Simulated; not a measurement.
# V_K (0) in a 54-atom cell of K2TiF6 (P-3m1), part 2 of 2

How does the lattice of K2TiF6 (P-3m1) respond to V_K at charge 0, and which states lie at the filling edge? The model is a cell of 54 host atoms with 1 K taken out.

Plane-wave PAW DFT, PBEsol and r2SCAN; relaxation and single points of a defect supercell.

So far. Step 2 (Relaxing the atoms, PBEsol): After 100 cycles the residual stands at 0.0052, against 0.0052 at cycle 51 and a least value of 0.0050. The cap of 100 cycles in the input ended the loop.

## Step 4: Levels and charges at this geometry

Level of this step: plane-wave PAW DFT, PBEsol; single point of a neutral defect supercell on the structure relaxed with PBEsol.

Defect states can disperse in a cell of this size, so the energy is taken again at a 2×2×2 shifted mesh, on the relaxed structure. This run also reports how far each state near the gap is spread, and the spin density at the nuclei.

The sampling is now a 2×2×2 shifted mesh.

Contents of q0_M1.point/input.yaml:

```yaml
crystal:
  checkpoint: "../q0_M1.relax_smeared.run"
  host: checkpoint
basis:
  ecutwfc: 420
  xc_grid: 2
hamiltonian:
  xc: pbesol
kpoints:
  mp_grid: { grid: [2, 2, 2], shift: [0.5, 0.5, 0.5] }
magnetization:
  spin_polarized: true
  initial_magnetization: 1
  spin_locking: { lock_magnetization: hard }
scf:
  occupations: { method: fermi_dirac, width: 0.01 }
  max_iter: 100
output:
  forces: true
  eigenvalues: true
  charged_corrections:
    epsilon: [2.35, 2.35, 2.3]
    static_epsilon: [9.46, 9.46, 10.69]
    defect_position: [0.666667, 0.666667, 0.650094]
  eigenstates: { localisation: true }
  populations: true
  efg: {}
checkpoint:
  read: "../q0_M1.relax_smeared.run"
  write: "../q0_M1.point.run"
  compress: false
  write_wavefunctions: false
  write_every: 100000
```

Launch:

```bash
$ dft run input.yaml --threads 4 --pin off --max-ram 7536MiB --backend cpu --events-out ev --progress --plain --runs-dir out
```

Numbers of over 12 decimals in the logs are rounded to 6 here.

Log:

```text
[...]
crystal.checkpoint: the structure is that of <dir>, a `relax` run, at its step 6: its result, under pbesol at a charge of 0 e; 53 atoms read, 0 with a starting moment; crystal.structure_sha256 for this input is
[...]
Crystal: 53 atoms, lattice volume = 785.695 Å³
Basis set: ecut = 420 eV, 15427 PW (Γ), exchange–correlation on 144×144×128 points (8 copies of the dense FFT grid, shifted against one another)
Bands: 265, of which v1, the nominal top of the filled ones, is band 212 counted from 1 (211 counted from 0)
Symmetry: 1 space group operations
[...]
k-points: 4 of 8 (time reversal used)
[...]
Stability of the state it starts from, as read at its close in the collinear treatment: not read negative (Ritz values of 1 − χ₀K, real part plus size of imaginary part, from 1.0 to 1.1, by its mixing steps under no symmetry); [...]
Starting moments: Σ|m| = 1 μB on 53 of 53 sites; this step starts from the density that it was given
[...]
iter 1 solved again at ethr=1.39e-6 eV; its pass at ethr=3.10e-3 eV (dr2=5.88e-3 eV) is discarded
[...]
SCF iter  23: F=-60404.790418 eV  HF=-60404.790418 eV  |F-HF|=8.66e-10  |Δ(HF+E_count)|=  2.76e-10  Δρ=2.06e-7 (↑1.27e-7 ↓2.06e-7)  dr2=1.62e-9  dr2_m=6.60e-11  M=1.000 μB ∫|m|=1.140 μB  ethr=1.73e-12  ⟨swp⟩=2.0  Hψ=2996  notcnv=0
SCF 1 converged in 23 iterations: F = -60404.790418 eV  dr2 = 1.62e-9
[...]
SCF converged after 23 iterations
[...]
Magnetization: 1.0000 μB (212.0000 up, 211.0000 down)
Absolute magnetization: 1.1397 μB (∫|ρ↑−ρ↓|, with the PAW one-centre terms)
[...]
Per-site moments (μB) at R_I (Å): [(-0.000253408, 1.152768), (-0.000249564, 1.151165), (-0.000252716, 1.152493), [... 50 left out ...]
Free energy (F): -60404.790418 eV
[...]
Internal energy: -60404.772863 eV  (E = F + TS)
E sigma→0 (E₀):  -60404.781641 eV
Entropy (-TS):   -0.017555 eV (-0.331 meV/atom)
Fermi energy:    1.184114 (↑ 3.670848, ↓ 1.184114) eV
[...]
--- Forces (eV/Å), atoms counted from 1 ---
  atom   1  K     -0.00185949     0.00131242    -0.00172520
  atom   2  K     -0.00028171     0.00268459    -0.00064004
  [... 12 atoms left out ...]
  atom  15  F      0.00691925    -0.00725034     0.00579500
  [... 21 atoms left out ...]
  atom  37  F     -0.00644814    -0.00179185     0.00454303
  [... 3 atoms left out ...]
  atom  41  F      0.00744656    -0.00210427     0.00456322
  [... 2 atoms left out ...]
  atom  44  F     -0.00024127    -0.00566377    -0.00238821
  [... 1 atom left out ...]
  atom  46  F     -0.00300349    -0.00028392     0.00050081
  atom  47  F      0.00221105    -0.00152773     0.00048066
  [... 1 atom left out ...]
  atom  49  F      0.00230254     0.00067491    -0.00326394
  atom  50  F      0.00329586     0.00221669    -0.00031456
  atom  51  F     -0.00192856     0.00151132    -0.00055501
  atom  52  F     -0.00258527     0.00059513    -0.00280492
  [... 1 atom left out ...]
  max |Σ_I F_I| component: 1.20e-5 eV/Å
--- PAW observables at the nuclei: V_zz in 10²¹ V/m², potentials from the cell's mean, atoms counted from 1 ---
  [... 28 lines on atoms farther from the defect left out ...]
  atom  15  F  V_zz =    +3.568094   η = 0.2593   by run symmetry: allowed
            electrostatic potential = -734.922621 V   contact ρ = 3110.275295 e/Å³   contact ρ_s (e/Å³): all electrons +0.002889, valence +0.046027
  [... 42 lines on atoms farther from the defect left out ...]
  atom  37  F  V_zz =    +2.768407   η = 0.0320   by run symmetry: allowed
[...]
atom  41  F  V_zz =    +2.766476   η = 0.0359   by run symmetry: allowed
[...]
atom  44  F  V_zz =    +2.752895   η = 0.0630   by run symmetry: allowed
[...]
atom  46  F  V_zz =    +3.520454   η = 0.0762   by run symmetry: allowed
[...]
atom  47  F  V_zz =    +3.518761   η = 0.0730   by run symmetry: allowed
[...]
atom  49  F  V_zz =    +3.539072   η = 0.1139   by run symmetry: allowed
[...]
atom  50  F  V_zz =    +3.517105   η = 0.0652   by run symmetry: allowed
[...]
atom  51  F  V_zz =    +3.519535   η = 0.0670   by run symmetry: allowed
[...]
atom  52  F  V_zz =    +3.537673   η = 0.1100   by run symmetry: allowed
[...]
--- Band table (eV; the first three rows and the last of 8) ---
[...]
[... further k-points left out ...]
--- Löwdin populations: 53 sites ---
  site symbol       q [e]    m [muB]
     0      K      8.1774    -0.0006
     1      K      8.1774    -0.0006
  [... 12 atoms left out ...]
    14      F      7.4591     0.0256
  [... 21 atoms left out ...]
    36      F      7.4672     0.0248
  [... 3 atoms left out ...]
    40      F      7.4671     0.0249
  [... 2 atoms left out ...]
    43      F      7.4667     0.0244
  [... 1 atom left out ...]
    45      F      7.4624     0.0236
    46      F      7.4624     0.0238
  [... 1 atom left out ...]
    48      F      7.4616     0.0221
    49      F      7.4616     0.0233
    50      F      7.4617     0.0231
    51      F      7.4617     0.0221
  [... 1 atom left out ...]
  spilling = 0.002894 (of n_electrons = 423.000000)
```

Run time: 6 min. Hardware: 4 threads of Arm Neoverse N1, shared host; peak memory 4.2 GiB; 24 min of CPU time.

Under PBEsol at a 2×2×2 shifted mesh the largest force component on this structure is 0.03 eV/Å.

From eigenstates.tsv, first k-point; energies on the run's zero. The participation number counts the atoms that a state is spread over, of 53; bands count from 0.

| spin | band | energy (eV) | occupation | participation | largest share on | share |
| --- | --- | --- | --- | --- | --- | --- |
| down | 205 | 1.078 | 1.00 | 24.2 | F16 | 0.08 |
| down | 206 | 1.123 | 1.00 | 31.1 | F23 | 0.05 |
| down | 207 | 1.151 | 0.96 | 30.7 | F19 | 0.06 |
| down | 208 | 1.156 | 0.94 | 28.4 | F25 | 0.05 |
| down | 209 | 1.175 | 0.70 | 28.5 | F16 | 0.07 |
| down | 210 | 1.189 | 0.38 | 28.4 | F45 | 0.08 |
| down | 211 | 1.194 | 0.26 | 29.3 | F12 | 0.06 |
| down | 212 | 6.230 | 0.00 | 8.9 | Ti33 | 0.19 |
| down | 213 | 6.239 | 0.00 | 9.1 | Ti33 | 0.18 |
| down | 214 | 6.241 | 0.00 | 7.9 | Ti35 | 0.20 |
| down | 215 | 6.245 | 0.00 | 9.1 | Ti8 | 0.17 |
| up | 206 | 1.053 | 1.00 | 27.8 | F17 | 0.07 |
| up | 207 | 1.081 | 1.00 | 28.3 | F45 | 0.07 |
| up | 208 | 1.086 | 1.00 | 24.7 | F10 | 0.06 |
| up | 209 | 1.108 | 1.00 | 27.6 | F21 | 0.07 |
| up | 210 | 1.116 | 1.00 | 28.8 | F19 | 0.07 |
| up | 211 | 1.125 | 1.00 | 26.3 | F26 | 0.06 |
| up | 212 | 6.228 | 0.00 | 8.8 | Ti33 | 0.19 |
| up | 213 | 6.238 | 0.00 | 9.0 | Ti33 | 0.17 |
| up | 214 | 6.240 | 0.00 | 7.4 | Ti35 | 0.21 |
| up | 215 | 6.244 | 0.00 | 8.9 | Ti8 | 0.18 |
| up | 216 | 6.245 | 0.00 | 9.4 | Ti8 | 0.16 |

Löwdin populations of the atoms near the centre, and their excess over far atoms of the same element, which can also hold differences between inequivalent host sites (the log counts sites from 0):

| atom | distance from the centre (Å) | electrons | excess |
| --- | --- | --- | --- |
| F41 | 2.89 | 7.467 | -0.015 |
| F37 | 2.89 | 7.467 | -0.015 |
| F44 | 2.89 | 7.467 | -0.015 |
| F50 | 2.98 | 7.462 | -0.020 |
| F51 | 2.98 | 7.462 | -0.020 |
| F47 | 2.98 | 7.462 | -0.019 |
| F46 | 2.98 | 7.462 | -0.019 |
| F52 | 2.98 | 7.462 | -0.020 |

The largest moments in the atoms' spheres: F12 0.05, F14 0.05, F13 0.04, F10 0.04, F16 0.04, F17 0.04 μB.

Contact couplings A = (2/3) μ0 ge μB gN μN ρs / (2S h), for each element's most abundant magnetic isotope:

| atom | isotope | distance from the centre (Å) | contact spin density (e/Å³) | A (MHz) |
| --- | --- | --- | --- | --- |
| F12 | 19F | 4.99 | 0.00836 | 5.2 |
| F14 | 19F | 4.99 | 0.00818 | 5.1 |
| F13 | 19F | 4.99 | 0.00768 | 4.8 |
| F10 | 19F | 4.99 | 0.00763 | 4.8 |
| F16 | 19F | 4.99 | 0.00738 | 4.6 |
| F17 | 19F | 4.99 | 0.00724 | 4.5 |
| F45 | 19F | 4.89 | 0.00667 | 4.2 |
| F48 | 19F | 4.89 | 0.00645 | 4.0 |
| F53 | 19F | 4.89 | 0.00641 | 4.0 |
| F26 | 19F | 5.21 | 0.00398 | 2.5 |

## Step 5: Single point, r2SCAN

r2SCAN on the same structure is run to see how far the result rests on the functional, though not on the errors that semilocal functionals share; the sampling changes too, to one point at (¼, ¼, ¼), so differences hold both changes.

The sampling is now one point at (¼, ¼, ¼).

Contents of q0_M1.r2scan/input.yaml:

```yaml
crystal:
  checkpoint: "../q0_M1.relax_smeared.run"
  host: checkpoint
basis:
  ecutwfc: 500
  xc_grid: 2
hamiltonian:
  xc: r2scan
kpoints:
  mp_grid: { grid: [1, 1, 1], shift: [0.25, 0.25, 0.25] }
magnetization:
  spin_polarized: true
  initial_magnetization: 1
  spin_locking: { lock_magnetization: hard }
scf:
  occupations: { method: fermi_dirac, width: 0.01 }
  max_iter: 100
output:
  forces: true
  eigenvalues: true
  charged_corrections:
    epsilon: [2.35, 2.35, 2.3]
    static_epsilon: [9.46, 9.46, 10.69]
    defect_position: [0.666667, 0.666667, 0.650094]
checkpoint:
  write: "../q0_M1.r2scan.run"
  compress: false
  write_wavefunctions: false
  write_every: 100000
```

Log:

```text
[...]
Warning: This run holds its total moment fixed (magnetization.spin_locking.lock_magnetization: hard) and mixes its density by anderson or broyden (scf.mixing.algorithm, typed or taken by auto). [...]
[...]
Crystal: 53 atoms, lattice volume = 785.695 Å³
Basis set: ecut = 500 eV, 19929 PW (Γ), exchange–correlation on 150×150×144 points (8 copies of the dense FFT grid, shifted against one another)
Bands: 265, of which v1, the nominal top of the filled ones, is band 212 counted from 1 (211 counted from 0)
Symmetry: 1 space group operations
[...]
k-points: 1
[...]
Starting moments: Σ|m| = 1 μB on 53 of 53 sites
[...]
Fermi energy:    0.685717 (↑ 3.383191, ↓ 0.685716) eV
[...]
--- Forces (eV/Å), atoms counted from 1 ---
  atom   1  K     -0.00422663    -0.00375106    -0.01202394
  atom   2  K     -0.00029226     0.00452660    -0.01000413
  [... 12 atoms left out ...]
  atom  15  F     -0.02379858     0.01822987    -0.03189738
  [... 21 atoms left out ...]
  atom  37  F      0.02591821     0.01473747    -0.02220282
  [... 3 atoms left out ...]
  atom  41  F     -0.02484067     0.01459876    -0.02236343
  [... 2 atoms left out ...]
  atom  44  F     -0.00031222    -0.02335093    -0.01829151
  [... 1 atom left out ...]
  atom  46  F     -0.00100431     0.02631694     0.01285905
  atom  47  F      0.00015676     0.02506893     0.01255739
  [... 1 atom left out ...]
  atom  49  F     -0.01988083    -0.01044819     0.01442649
  atom  50  F     -0.02269313    -0.01293557     0.01303320
  atom  51  F      0.02405314    -0.01378889     0.01282971
  atom  52  F      0.01980531    -0.01069222     0.01523403
  [... 1 atom left out ...]
  max |Σ_I F_I| component: 8.70e-4 eV/Å
--- Band table (eV) ---
[...]
[key lines of the parts left out:]
SCF converged after 38 iterations
Magnetization: 1.0000 μB (212.0000 up, 211.0000 down)
Free energy (F): -61223.381816 eV
```

Wall time 5 min (4 threads); peak memory 3.1 GiB; 20 min of CPU time.

Under r2SCAN at one point at (¼, ¼, ¼) the largest force component on this structure is 0.04 eV/Å. Filled and empty levels lie 0.01 eV apart, against 0.00 eV under PBEsol at the same k-points.

The largest moments in the atoms' spheres: F12 0.06, F14 0.05, F13 0.05, F10 0.05, F48 0.04, F53 0.04 μB.

## Step 6: One more run at this charge

A result that moves with a numerical setting isn't converged in it, so settings are changed against the first run's last step.

Contents of q0_M1.try0/input.yaml:

```yaml
crystal:
  lattice:
    - [8.56710139, 4.94621829, 0.0]
    - [-8.56710139, 4.94621829, 0.0]
    - [0.0, 0.0, 9.27079575]
  atoms:
    - { symbol: K, position: [-0.00349715, 0.66627362, 0.35330895] }
    - { symbol: K, position: [0.33622647, 0.33627388, 0.35283033] }
[... 8 atom lines left out ...]
    - { symbol: F, position: [0.48276219, 0.66637738, 0.38121905] }
[... 3 atom lines left out ...]
    - { symbol: F, position: [0.66617732, 0.48272064, 0.38141569] }
[... 2 atom lines left out ...]
    - { symbol: F, position: [0.85033851, 0.85023903, 0.38127457] }
[... 18 atom lines left out ...]
    - { symbol: F, position: [0.48566205, 0.66670147, 0.89452135] }
[... 3 atom lines left out ...]
    - { symbol: F, position: [0.66662557, 0.48574774, 0.89459672] }
[... 2 atom lines left out ...]
    - { symbol: F, position: [0.84733284, 0.8472726, 0.89494272] }
[... 1 atom line left out ...]
    - { symbol: F, position: [0.48350081, 0.82836115, 0.60891688] }
    - { symbol: F, position: [0.82842731, 0.48358969, 0.60894746] }
[... 1 atom line left out ...]
    - { symbol: F, position: [0.50477318, 0.32161169, 0.60971682] }
    - { symbol: F, position: [0.84943333, 0.01131088, 0.6091518] }
    - { symbol: F, position: [0.01139363, 0.84958632, 0.60926298] }
    - { symbol: F, position: [0.32167425, 0.50475299, 0.60943491] }
    - { symbol: F, position: [0.66709239, 0.17347937, 0.61316129] }
  host:
    repeats: [1, 1, 2]
    atoms:
      - { symbol: K, position: [0.0, 0.66666667, 0.69981213] }
      - { symbol: K, position: [0.33333333, 0.33333333, 0.69981213] }
      # ... 25 more atoms of the perfect host
basis:
  ecutwfc: 420
  xc_grid: 2
hamiltonian:
  xc: pbesol
kpoints:
  mp_grid: { grid: [1, 1, 1], shift: [0.25, 0.25, 0.25] }
magnetization:
  spin_polarized: true
  initial_magnetization: 1
  spin_locking: { lock_magnetization: hard }
scf:
  occupations: { method: fermi_dirac, width: 0.1 }
  max_iter: 100
output:
  forces: true
  eigenvalues: true
  charged_corrections:
    epsilon: [2.35, 2.35, 2.3]
    static_epsilon: [9.46, 9.46, 10.69]
    defect_position: [0.666667, 0.666667, 0.650094]
```

Log:

```text
[...]
Crystal: 53 atoms, lattice volume = 785.695 Å³
Basis set: ecut = 420 eV, 15427 PW (Γ), exchange–correlation on 144×144×128 points (8 copies of the dense FFT grid, shifted against one another)
Bands: 265, of which v1, the nominal top of the filled ones, is band 212 counted from 1 (211 counted from 0)
Symmetry: 1 space group operations
[...]
k-points: 1
[...]
Starting moments: Σ|m| = 1 μB on 53 of 53 sites
[...]
SCF iter   1: F=—  HF=-60433.903007 eV  |F-HF|=—  |Δ(HF+E_count)|=         —  Δρ=6.51e-2 (↑6.30e-2 ↓6.51e-2)  dr2=1.24e2  dr2_m=4.06e-2  M=1.000 μB ∫|m|=1.117 μB  β_m=0.30  ethr=3.10e-3  ⟨swp⟩=6.0  Hψ=2184  notcnv=0  defer=44
[...]
SCF iter  14: F=-60405.074373 eV  HF=-60405.074373 eV  |F-HF|=6.67e-8  |Δ(HF+E_count)|=   3.96e-8  Δρ=2.37e-6 (↑1.12e-6 ↓2.37e-6)  dr2=8.19e-8  dr2_m=3.98e-9  M=1.000 μB ∫|m|=1.127 μB  ethr=1.66e-11  ⟨swp⟩=12.0  Hψ=2491  notcnv=0
SCF 1 converged in 14 iterations: F = -60405.074373 eV  dr2 = 8.19e-8
[...]
SCF converged after 14 iterations
[...]
Magnetization: 1.0000 μB (212.0000 up, 211.0000 down)
Absolute magnetization: 1.1270 μB (∫|ρ↑−ρ↓|, with the PAW one-centre terms)
[...]
Per-site moments (μB) at R_I (Å): [(-0.000175543, 1.152768), (-0.000171035, 1.151165), (-0.000175251, 1.152493), [... 50 left out ...]
Free energy (F): -60405.074373 eV
[...]
Internal energy: -60404.705437 eV  (E = F + TS)
E sigma→0 (E₀):  -60404.889905 eV
Entropy (-TS):   -0.368936 eV (-6.961 meV/atom)
Fermi energy:    1.379213 (↑ 3.658446, ↓ 1.379213) eV
[...]
--- Forces (eV/Å), atoms counted from 1 ---
  atom   1  K     -0.00013420     0.00212467     0.00810695
  atom   2  K     -0.00032994    -0.00079244     0.00898973
  [... 12 atoms left out ...]
  atom  15  F      0.00166598    -0.00472508     0.00150612
  [... 21 atoms left out ...]
  atom  37  F     -0.00772711    -0.00343470     0.00624365
  [... 3 atoms left out ...]
  atom  41  F      0.00865235    -0.00388499     0.00640129
  [... 2 atoms left out ...]
  atom  44  F     -0.00030337    -0.00205309     0.00088673
  [... 1 atom left out ...]
  atom  46  F     -0.00188222     0.00280390     0.00355324
  atom  47  F      0.00092215     0.00118615     0.00369944
  [... 1 atom left out ...]
  atom  49  F     -0.00422432    -0.00268682     0.00109427
  atom  50  F     -0.00143484     0.00030191     0.00339299
  atom  51  F      0.00312235    -0.00044948     0.00314192
  atom  52  F      0.00393890    -0.00270904     0.00184956
  [... 1 atom left out ...]
  max |Σ_I F_I| component: 2.72e-5 eV/Å
--- Band table (eV) ---
[...]
```

The job ended after 86 s (4 threads; peak memory 2.3 GiB).

The run converged with other settings, drawn as a test and not checked for convergence; the results below rest on the first set.

What was changed: scf.occupations.width = 0.1 (was 0.01).

Its energy stands 0.272 eV below that of the sound run, in free energy, which holds the smearing's entropy term.

From the caveats of place-levels on the PBEsol run of this state at a 2×2×2 shifted mesh, each cut to its opening words:

- charge 0 (1 μB): its displacements don't fall off away from the defect: farther atoms stand 0.065 Å off the host's places

## Step 7: Outcome

```yaml
charge: 0
total_moment: 1.00 μB, locked in the input
energy_gained_in_the_first_finished_relaxation_of_this_state_as_set_up: 0.72 eV, from the randomly displaced start
largest_displacement_from_the_ideal_sites_pbesol: 0.25 Å
atoms_nearest_to_the_centre_pbesol: F 2.89, F 2.89, F 2.89, F 2.98, F 2.98, F 2.98, F 2.98, F 2.98, F 2.98 Å
states_at_the_filling_edge: filled in part
largest_moment_in_an_atom_s_sphere: 0.05 μB on F12; 3 others come within a tenth of that
largest_moment_in_an_atom_s_sphere: 0.06 μB on F12; 1 other comes within a tenth of that
```

In words: At charge 0 the cell relaxes by 0.72 eV from its start (a figure that depends in part on that start) in its first finished relaxation; after the last one (PBEsol) atoms stand up to 0.25 Å from the ideal sites. place-levels (PBEsol) holds charge 0 at 1 μB, and puts (+1/0) at 0.00 eV (with band filling) and (0/−1) at 0.17 eV above the valence top, with a gap of 5.01 eV. The energy fell by 0.716 eV from the randomly displaced start; against the sites as typed, K30 ends farthest off, by 0.25 Å. Under PBEsol at a 2×2×2 shifted mesh, some levels at the filling edge are filled in part, under a smearing of 0.01 eV. Under PBEsol the spin or a carrier reads as spread out; as far as it is, those hyperfine couplings shrink as the cell grows and aren't those of a centre alone. Fixed occupations did not converge here, and a width of 0.01 eV did. What this leaves open: PBEsol makes the gap too small and tends to spread out bound carriers.

[Logs are printed without paths, hosts, clocks, repeated set-up lines and the standing remarks that a program may print on its own settings, such as how far it seeks lower states.]

[Hosts, paths, dates, database ids (printed as entryN), source tags and the programs' standing remarks are cut or masked in the printed files.]

[A defect's name tells the site on which it was built; relaxed atoms can leave that site.]

[For some hosts the program warned that the k-mesh of the response run may be too coarse for force constants and the static dielectric constant; such warnings are not shown here.]
